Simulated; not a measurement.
**V_Rb (+1) in a 36-atom cell of Rb2Ni3S4 (Fmmm)**

One charge state (+1) of a vacancy in Rb2Ni3S4 (Fmmm), run in a cell of 36 host atoms with 1 Rb taken out.

Calculated with an electronic-structure code; plane-wave PAW DFT, PBEsol; relaxation and single points of a defect supercell at fixed charge in a uniform background.

**1. Starting point**

The cell holds 35 atoms: 7 Rb, 12 Ni and 16 S. Its edges and angles: a = 11.438 Å, b = 11.438 Å, c = 7.399 Å, α = 101.5°, β = 101.5°, γ = 118.9°. It derives from Rb2Ni3S4 (space group Fmmm). Nearest the centre at fractional (0.330, 0.330, 0.318): S7 at 3.36 Å, S5 at 3.36 Å, S16 at 3.42 Å, S25 at 3.42 Å, S23 at 3.42 Å, S14 at 3.42 Å, Ni3 at 3.59 Å, Ni12 at 3.59 Å. The cell carries charge +1.

As a file:

```xyz
35
Lattice="5.8096 9.8528 0.0000 5.8096 -9.8528 0.0000 -2.9048 0.0000 -6.8047" Properties=species:S:1:pos:R:3 pbc="T T T"
Rb    0.0000    0.0000   -4.6401
Ni    0.0000    0.0000    0.0000
Ni    1.4524    2.4632    0.0000
Ni    1.4524   -2.4632    0.0000
S     2.9048   -3.2741   -1.4204
S     0.0000   -3.2741   -5.3843
S     2.9048    3.2741   -1.4204
S     0.0000    3.2741   -5.3843
Rb    2.9048   -4.9264   -4.6401
Rb    5.8096   -4.9264   -2.1646
Ni    2.9048   -4.9264    0.0000
Ni    4.3572   -2.4632    0.0000
Ni    4.3572   -7.3896    0.0000
S     5.8096   -8.2005   -1.4204
S     2.9048   -8.2005   -5.3843
S     5.8096   -1.6523   -1.4204
S     2.9048   -1.6523   -5.3843
Rb    2.9048    4.9264   -4.6401
Rb    5.8096    4.9264   -2.1646
Ni    2.9048    4.9264    0.0000
Ni    4.3572    7.3896    0.0000
Ni    4.3572    2.4632    0.0000
S     5.8096    1.6523   -1.4204
S     2.9048    1.6523   -5.3843
S     5.8096    8.2005   -1.4204
S     2.9048    8.2005   -5.3843
Rb    5.8096    0.0000   -4.6401
Rb    8.7144    0.0000   -2.1646
Ni    5.8096    0.0000    0.0000
Ni    7.2620    2.4632    0.0000
Ni    7.2620   -2.4632    0.0000
S     8.7144   -3.2741   -1.4204
S     5.8096   -3.2741   -5.3843
S     8.7144    3.2741   -1.4204
S     5.8096    3.2741   -5.3843
```

Screening for the image-charge correction: ε∞ = (8.51, 8.48, 4.74), ε0 = (11.03, 10.99, 8.53), computed on the host (DFPT, PBEsol).

The cell's shortest repeat is 7.4 Å.

Spin is on, and the cell's moment is fixed at 2 μB.

**2. Geometry, PBEsol**

Each atom starts 0.05 Å or so off its site in a random direction: a symmetric start keeps its symmetry, and would miss off-centre moves and Jahn–Teller distortions. Forces are taken at the zone centre alone. The cell holds 1 electron fewer than the neutral one, with a uniform background that keeps it neutral on the whole. The moment is locked at 2 μB to get this spin state; other moments, where tried, are runs of their own.

File qp1_M2.relax/input.yaml:

```yaml
crystal:
  lattice:
    - [2.90478861, 4.92638662, 0.0]
    - [2.90478861, -4.92638662, 0.0]
    - [-2.90478861, 0.0, -6.80468821]
  atoms:
    - { symbol: Rb, position: [0.34094938, 0.34094938, 0.68189876] }
    - { symbol: Rb, position: [0.65905062, 0.65905062, 0.31810124] }
    - { symbol: Ni, position: [0.0, 0.0, 0.0] }
    - { symbol: Ni, position: [0.5, 0.0, 0.0] }
    - { symbol: Ni, position: [0.0, 0.5, 0.0] }
    - { symbol: S, position: [0.27206653, 0.93666548, 0.20873202] }
    - { symbol: S, position: [0.06333452, 0.72793347, 0.79126798] }
    - { symbol: S, position: [0.93666548, 0.27206653, 0.20873202] }
    - { symbol: S, position: [0.72793347, 0.06333452, 0.79126798] }
  supercell: [2, 2, 1]
  defects: [{ vacancy: 1 }]
total_charge: 1
basis:
  ecutwfc: 420
  xc_grid: 2
hamiltonian:
  xc: pbesol
kpoints:
  mp_grid: { grid: [1, 1, 1] }
magnetization:
  spin_polarized: true
  initial_magnetization: 2
  spin_locking: { lock_magnetization: hard }
scf:
  occupations: { method: fixed }
  max_iter: 100
output:
  forces: true
  charged_corrections: { epsilon: [8.51, 8.48, 4.74], static_epsilon: [11.03, 10.99, 8.53] }
relax:
  f_tol: 0.01
  max_steps: 80
  random_displacement: { amplitude: 0.05, seed: 1153 }
checkpoint:
  write: "../qp1_M2.relax.run"
  compress: false
  write_wavefunctions: true
  write_every: 100000
```

Launch:

```sh
> dft run input.yaml --threads 4 --pin off --max-ram 6594MiB --backend cpu --events-out ev --progress --plain --runs-dir out
```

Numbers of over 12 decimals in the logs are rounded to 6 here.

Output:

```text
[... repeated set-up lines and file paths are left out, and long positions are rounded to six places ...]
Engine: dft, aarch64-unknown-linux-gnu
Pseudopotentials: kind: paw
Pseudopotential: Rb, paw, valence charge 9, recommended cutoff 420 eV (normal), Rb.paw
Pseudopotential: Ni, paw, valence charge 18, recommended cutoff 420 eV (normal), Ni.paw
Pseudopotential: S, paw, valence charge 6, recommended cutoff 420 eV (normal), S.paw
Functional definition: PBEsol
  exchange = pbesol_x
  correlation = pbesol_c
Crystal: 35 atoms, lattice volume = 779.007 Å³
Basis set: ecut = 420 eV, 15247 PW (Γ), exchange–correlation on 160×160×100 points (8 copies of the dense FFT grid, shifted against one another)
Bands: 226, of which v1, the nominal top of the filled ones, is band 187 counted from 1 (186 counted from 0)
Symmetry: 1 space group operations
k-points: 1
Non-local potential: Rb, projectors of the file, l = 0: 3, l = 1: 2, l = 2: 2
Non-local potential: Ni, projectors of the file, l = 0: 3, l = 1: 2, l = 2: 3, l = 3: 1
Non-local potential: S, projectors of the file, l = 0: 2, l = 1: 2, l = 2: 2
PAW form: soft (Blöchl's): semilocal exchange-correlation on the pseudo side does not see the compensation charge
PAW frozen core: Rb, regenerated for the run's functional, and the local potential with it (the file was generated under x = pbe(κ = 0.804, μ = 0.219515), c = pbe(β = 0.066725))
PAW frozen core: Ni, regenerated for the run's functional, and the local potential with it (the file was generated under x = pbe(κ = 0.804, μ = 0.219515), c = pbe(β = 0.066725))
PAW frozen core: S, regenerated for the run's functional, and the local potential with it (the file was generated under x = pbe(κ = 0.804, μ = 0.219515), c = pbe(β = 0.066725))
PAW one-centre angular grid: Rb, 110 points (default); XC on 64 Gauss nodes
PAW one-centre angular grid: Ni, 590 points (default); XC on 64 Gauss nodes
PAW one-centre angular grid: S, 110 points (default); XC on 64 Gauss nodes
Initial density: superposition of atomic densities (chi_scale 0.1, normalization cell, long waves kept (reshape's long-wave potential 0.18 eV rms))
Starting moments: Σ|m| = 2 μB on 35 of 35 sites
Initial wavefunctions: pseudopotential atomic-orbital guess
Functional: x = pbesol(κ = 0.804, μ = 0.123457), c = pbesol(β = 0.046)
SCF iter   1: F=—  HF=-106394.449012 eV  |F-HF|=—  |Δ(HF+E_count)|=         —  Δρ=7.95e-2 (↑7.39e-2 ↓7.95e-2)  dr2=1.84e2  dr2_m=9.73e-2  M=2.000 μB ∫|m|=2.029 μB  β_m=0.30  ethr=3.10e-3  ⟨swp⟩=4.0  Hψ=1412  notcnv=0  defer=68
preconditioner: auto → Resta (q_TF=auto, 2.414 Å⁻¹)  ε∞=6.3  [insulator: Δε(μ)=0.161 eV  Ē_g=9.389 eV  n_scr=188 (ndim 8)  ℏωp=21.6 eV  f_vac=0.071  ε∞_Penn≈6.3]
[...]
Magnetization: 2.0000 μB (188.0000 up, 186.0000 down)
Absolute magnetization: 2.2246 μB (∫|ρ↑−ρ↓|, with the PAW one-centre terms)
Spin contamination: 0.0034 ħ² per cell (⟨S²⟩ above its minimum at these occupations)
Per-site moments (μB) at R_I (Å): [(0.00190614, 1.387012), (0.171769, 0.887759), (0.160386, 0.895969), [... 32 left out ...]
Free energy (F): -106368.468669 eV
Harris-Foulkes:  -106368.468674 eV  (|F-HF|=4.60e-6)
Internal energy: -106368.468669 eV  (E = F + TS)
E sigma→0 (E₀):  -106368.468669 eV
Fermi energy:    6.778867 (↑ 6.634073, ↓ 6.778867) eV
--- Per-component energies (eV) ---
  E_band       = -6189.495447
  E_kinetic    = 6470.570399
  E_local      = -85013.553912  (includes V_loc(G=0)·N_el)
  E_nonlocal   = 9334.645042
  E_hartree    = 36668.979029
  E_xc         = -3453.874047
  E_vxc        = -3660.591356  (∫ρ·V_xc dr)
  E_paw        = -46487.536538  (= ΣΔE_a)
  E_vpaw       = -6658.543595  (= ΣTr[D̂ρ^β])
  E_aug_tail   = 0.005690  (compensation charges beyond the density's cutoff)
  E_ewald      = -23891.928682
  E_core_change = 4.224350  (= ΣΔE_core)
  E_smearing   = -0.000000  (= −TS)
  E_closure    = -0.000000  (closes the sum)
  E_deformation_potential = 13.698046  (in the stress; not in F)
  Σ components = -106368.468669   (vs F -106368.468669, Δ=0.00e0)
--- Forces (eV/Å), atoms counted from 1 ---
  atom   1  Rb     0.14840234     0.02025741     0.10010182
  atom   2  Ni    -0.08044611    -0.20348144    -0.32333755
  atom   3  Ni    -0.03742798     0.15536297     0.11584125
  atom   4  Ni    -0.30653697     0.07977082    -0.29907761
  atom   5  S      0.15304922     0.14915504     0.35940841
  atom   6  S     -0.07106097     0.22600258     0.45819064
  atom   7  S     -0.12920523    -0.20932890    -0.21083015
  atom   8  S      0.24820915    -0.07629516    -0.26090247
[...]
atom  32  S      0.17858305    -0.04912623    -0.21897210
  atom  33  S      0.25780676    -0.06299991     0.37121604
  atom  34  S      0.18934351     0.36302743     0.07316893
  atom  35  S     -0.19352487     0.22621892    -0.22539277
  max |Σ_I F_I| component: 3.57e-4 eV/Å
--- Charged-cell corrections in eV (Makov–Payne, q = +1.000 e, ε = [11.030, 10.990, 8.530]) ---
  F (periodic)     = -106368.468669  (uncorrected; the corrections below are reported, never added to it)
  E_corr1          = +0.217922  (monopole, q²α_M/2ε̄L, of the cell on which ε is isotropic)
  F Makov-Payne    = -106368.250747  (F + E_corr1; no measured alignment; for a localised charge, not one spread in a band: unchecked)
  no potential alignment in this run, which stands beside a crystal: run the host's input off dft write-host-input, and read the two finished runs by dft place-levels (neither reads a slab, a wire or a sheet, whose cell leaves a vacuum)
--- Band table (eV) ---
  k-point 0 ↑: bands = ["-96.0712", "-96.0537", "-96.0105", "-96.0041", [... 218 left out ...] "12.6492", "12.7096", "12.7599", "12.7854"]
  k-point 0 ↓: bands = ["-95.8496", "-95.8472", "-95.8258", "-95.8194", [... 218 left out ...] "12.6643", "12.7306", "12.7713", "12.8076"]
End of that report.
Error: did not converge after 100 iterations: dr2 = 1.21e-1 (threshold 2.99e-5), under the density mixer `msr1`, which `scf.mixing.algorithm: auto` chose by the deck's other keys (type `scf.mixing.algorithm: msr1` to keep it); [...]
```

Wall time 1.7 min (4 threads of Arm Neoverse V2, shared host); peak memory 1.3 GiB.

The run stopped without converging, so none of its numbers is a property of the system.

The program's message: “Error: did not converge after 100 iterations: dr2 = 1.21e-1 (threshold 2.99e-5), under the density mixer `msr1`, which `scf.mixing.algorithm: auto` chose by the deck's other keys (type `scf.mixing.alg …”

[end of part 1 of 4]

[Logs are printed without paths, hosts, clocks, repeated set-up lines and the standing remarks that a program may print on its own settings, such as how far it seeks lower states.]

[Hosts, paths, dates, database ids (printed as entryN), source tags and the programs' standing remarks are cut or masked in the printed files.]

[A defect's name tells the site on which it was built; relaxed atoms can leave that site.]

[For some hosts the program warned that the k-mesh of the response run may be too coarse for force constants and the static dielectric constant; such warnings are not shown here.]
